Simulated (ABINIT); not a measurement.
# MgO (P6_3/mmc): G0W0 with ABINIT, start to end, part 3 of 3

How does a plane-wave GW calculation on MgO (P6_3/mmc) run from the first input to the gap?

ABINIT 10.8.3; PBEsol and many-body steps on it, plane waves. Known limits of the many-body steps: not at the basis limit; coarse k mesh.

So far. Step 4 (Empty states on the mesh, 3×3×4 mesh, 1140 bands): On this mesh the gap is 3.345 eV. Step 5 (Screening, 3×3×4 mesh, 785 bands, screening to 466.9 eV): Local fields lower ε∞ by 8 %. On a Γ-centred mesh this coarse the value itself is usually too large, while a short band sum pulls it down.

**6. Self-energy, 3×3×4 mesh, 785 bands, screening to 466.9 eV**

The self-energy is evaluated for the states that the input lists, and the levels follow from it, in one-shot runs by the linearised quasiparticle equation.

This step: G0W0 on PBEsol, plane waves, norm-conserving pseudopotentials.

The input, run.abi:

```
acell 3*1.0 Angstrom
rprim 
  3.486377862706 0.000000000024 0.000000000000
  -1.743188931373 3.019291796283 0.000000000000
  0.000000000000 0.000000000000 4.178041220000
ntypat 2
znucl 12 8
natom 4
typat 1 1 2 2
xred 
  0.666666666667 0.333333333333 0.750000000000
  0.333333333333 0.666666666667 0.250000000000
  0.666666666667 0.333333333333 0.250000000000
  0.333333333333 0.666666666667 0.750000000000
pp_dirpath "pseudos"
pseudos "Mg.upf, O.upf"
ecut 38
ngkpt 3 3 4
nshiftk 1
shiftk 0 0 0
kptopt 1
chksymbreak 0
istwfk *1
occopt 1
irdwfk 1
optdriver 4
nband 785
gwcalctyp 0
ecutsigx 38
symsigma 1
nkptgw 2
kptgw 
  0.0000000000 0.0000000000 0.0000000000
  0.0000000000 0.0000000000 0.5000000000
bdgw 
  14 18
  13 18
ecuteps 17.16
irdscr 1
ppmodel 1
indata_prefix "in"
outdata_prefix "out"
tmpdata_prefix "tmp"
```

Launch:

```bash
$ OMP_NUM_THREADS=1 mpirun -n 4 abinit run.abi > log
```

Numbers of over 12 decimals in the logs are rounded to 6 here.

The program printed:

```text
.Version 10.8.3 of ABINIT. v10.8.2 released Aug 2026.

 Symmetries : space group P6_3/m m c (#194); Bravais hP (primitive hexag.)
[... echo of the input left out ...]
== DATASET  1 ==================================================================
-   mpi_nproc: 4, omp_nthreads: 1 (-1 if OMP is not activated)

--- !DatasetInfo
iteration_state: {dtset: 1, }
dimensions: {natom: 4, nkpt: 9, mband: 785, nsppol: 1, nspinor: 1, nspden: 1, mpw: 3333, }
cutoff_energies: {ecut:  38.0, pawecutdg:  -1.0, }
electrons: {nelect:   3.20000000E+01, charge:   0.00000000E+00, occopt:   1.00000000E+00, tsmear:   1.00000000E-02, }

 SIGMA: Calculation of the GW corrections

 Based on a program developped by R.W. Godby, V. Olevano, G. Onida, and L. Reining.
 Incorporated in ABINIT by V. Olevano, G.-M. Rignanese, and M. Torrent.
.Using double precision arithmetic ; gwpc =  8

[... cell and pseudopotentials left out ...]
--------------------------------------------------------------------------------

 ==== K-mesh for the wavefunctions ====
 Number of points in the irreducible wedge :     9
[... list of points left out ...]
 Together with 24 symmetry operations and time-reversal symmetry
 yields    36 points in the full Brillouin Zone.

 ==== Q-mesh for screening function ====
 Number of points in the irreducible wedge :     9
[... list of points left out ...]
 Together with 24 symmetry operations and time-reversal symmetry
 yields    36 points in the full Brillouin Zone.

 vcoul_init : cutoff-mode = AUXILIARY_FUNCTION
 q-points for optical limit:   1
     1)      0.000010    0.000020    0.000030
 setmesh: FFT mesh size selected  =    36x   36x   48
          total number of points  =        62208

 Number of electrons calculated from density =   32.0000; Expected =   32.0000
 average of density, n =  0.107820
 r_s =    1.3034
 omega_plasma =   31.6742 [eV]

 === KS Band Gaps ===
  >>>> For spin  1
   Minimum direct gap =   3.3447 [eV], located at k-point      :   0.0000  0.0000  0.0000
   Fundamental gap    =   3.3447 [eV], Top of valence bands at :   0.0000  0.0000  0.0000
                                       Bottom of conduction at :   0.0000  0.0000  0.0000
 SIGMA fundamental parameters:
 PLASMON POLE MODEL  1
 number of plane-waves for SigmaX                 3327
 number of plane-waves for SigmaC and W            999
 number of plane-waves for wavefunctions          3327
 number of bands                                   785
 number of independent spin polarizations            1
 number of spinorial components                      1
 number of k-points in IBZ                           9
 number of q-points in IBZ                           9
 number of symmetry operations                      24
 number of k-points in BZ                           36
 number of q-points in BZ                           36
 number of frequencies for dSigma/dE                 9
 frequency step for dSigma/dE [eV]                0.25
 number of omega for Sigma on real axis              0
 max omega for Sigma on real axis  [eV]           0.00
 zcut for avoiding poles [eV]                     0.10

 EPSILON^-1 parameters (SCR file):
 dimension of the eps^-1 matrix on file            999
 dimension of the eps^-1 matrix used               999
 number of plane-waves for wavefunctions          3327
 number of bands                                   785
 number of q-points in IBZ                           9
 number of frequencies                               2
 number of real frequencies                          1
 number of imag frequencies                          1

 matrix elements of self-energy operator (all in [eV])

 Perturbative Calculation

--- !SelfEnergy_ee
iteration_state: {dtset: 1, }
kpoint     : [   0.000,    0.000,    0.000, ]
spin       : 1
KS_gap     :    3.345
QP_gap     :    5.733
Delta_QP_KS:    2.389
data: !SigmaeeData |
     Band     E0 <VxcDFT>   SigX SigC(E0)      Z dSigC/dE  Sig(E)    E-E0       E
       14   2.392 -18.900 -24.456   3.398   0.797  -0.255 -20.619  -1.719   0.673
       15   2.392 -18.900 -24.456   3.398   0.797  -0.255 -20.619  -1.719   0.673
       16   3.190 -19.929 -25.206   3.283   0.798  -0.253 -21.521  -1.593   1.598
       17   6.535 -11.008  -6.777  -3.303   0.858  -0.166 -10.212   0.796   7.331
       18  12.603 -10.330  -4.929  -4.099   0.865  -0.157  -9.204   1.126  13.729

--- !SelfEnergy_ee
iteration_state: {dtset: 1, }
kpoint     : [   0.000,    0.000,    0.500, ]
spin       : 1
KS_gap     :    7.660
QP_gap     :   10.440
Delta_QP_KS:    2.779
data: !SigmaeeData |
     Band     E0 <VxcDFT>   SigX SigC(E0)      Z dSigC/dE  Sig(E)    E-E0       E
       13   1.906 -18.597 -24.311   3.498   0.795  -0.257 -20.360  -1.763   0.143
       14   1.906 -18.597 -24.311   3.498   0.795  -0.257 -20.360  -1.763   0.143
       15   1.906 -18.597 -24.311   3.498   0.795  -0.257 -20.360  -1.763   0.143
       16   1.906 -18.597 -24.311   3.498   0.795  -0.257 -20.360  -1.763   0.143
       17   9.566 -12.252  -7.506  -3.545   0.846  -0.182 -11.236   1.016  10.582
       18   9.566 -12.252  -7.506  -3.545   0.846  -0.182 -11.236   1.016  10.582

== END DATASET(S) ==============================================================
================================================================================

 -outvars: echo values of variables after computation  --------
           etotal      0.0000000000E+00
            nband         785
             nkpt           9
          spgroup         194
 [... the other variables as echoed above ...]

 Calculation completed.
```

The job ended after 12 min (4 MPI ranks of Arm Neoverse V2, shared host; peak memory 6.1 GiB; 48 min of CPU time).

This step gave:

* G0W0 gap on the points computed: 5.733 eV
* starting gap on the mesh: 3.345 eV
* k of the valence top: 0, 0, 0
* k of the conduction bottom: 0, 0, 0
* Z at the valence top: 0.798
* Z at the conduction bottom: 0.858
* least direct G0W0 gap on the computed points: 5.733 eV

The gap on the mesh goes from 3.34 eV to 5.73 eV, a correction of +2.39 eV.

Limits: finite bands, cutoff and mesh; coarse k mesh. v1 is the top filled band, c1 the lowest empty one. The levels before and after the correction (eV, zero at the valence-band top of each column):

```tsv
	conduction bottom	valence top
Kohn-Sham	3.34	0.00
G0W0	5.73	0.00
```

```tsv
	level	energy (eV)
Kohn-Sham	Γ v3-v2	-0.799
Kohn-Sham	Γ v1	0.000
Kohn-Sham	Γ c1	3.345
Kohn-Sham	Γ c2	9.413
G0W0	Γ v3-v2	-0.925
G0W0	Γ v1	0.000
G0W0	Γ c1	5.733
G0W0	Γ c2	12.131
```

**7. Where the time went**

Times are wall times on 4 MPI ranks of Arm Neoverse V2, shared host, good to a factor of about two.

```tsv
step	time	share	memory (GiB)
ground state	18 s	1 %	0.32
bands along the symmetry lines	20 s	1 %	0.35
empty states on the mesh	96 s	5 %	2.8
screening	19 min	57 %	4.3
self-energy	12 min	37 %	6.1
```

**8. Results**

| Quantity | Value |
| --- | --- |
| PBEsol gap | 3.34 eV, direct |
| G0W0 gap on the mesh | 5.73 eV |
| GW settings | 3×3×4 mesh, 785 bands, screening to 466.9 eV, Godby-Needs plasmon pole |
| known limits | not at the basis limit; coarse k mesh |

**Reading.** G0W0 moves the gap on the mesh from 3.34 eV to 5.73 eV (+2.39 eV), with Z of 0.80 and 0.86 at the edges. Local fields lower the RPA ε∞ on this mesh from 3.23 to 2.98; a Γ-centred mesh this coarse tends to raise both, most where the direct gap is narrow, while a short band sum lowers them. Only 2 of the mesh's irreducible points were corrected, so a valley elsewhere could overtake. The dearest step here is «screening». Bands and cutoff are finite, so the gap is not at the basis limit. The miss can reach some tenths of an eV and take either sign; the mesh is an error of its own. In the G0W0 run levels were corrected at 2 k points alone, so a gap called «on the mesh» is the least over those, and an edge elsewhere would be missed. The 3×3×4 mesh is coarse for this cell, which bears on the long-range parts of exchange and screening.

[Paths, hosts, dates, memory and timing lines, banners, echoed tables and standing remarks are left out of the program output.]

[Logs are printed without paths, hosts, clocks, repeated set-up lines and the standing remarks that a program may print on its own settings, such as how far it seeks lower states.]

[Runs of the session that timed out or met a known fault of the program may be left out.]

[Hosts, paths, dates, database ids (printed as entryN), source tags and the programs' standing remarks are cut or masked in the printed files.]

[G0W0 gaps are taken among the corrected bands and points alone; a level outside them can change the order at an edge.]

[Where the unnamed code stands beside ABINIT at settings called matched, ABINIT's density can come from a denser mesh and the files from another edition; pairs whose starting gaps differed by over 0.03 eV were left out, so agreement reads better than it is.]
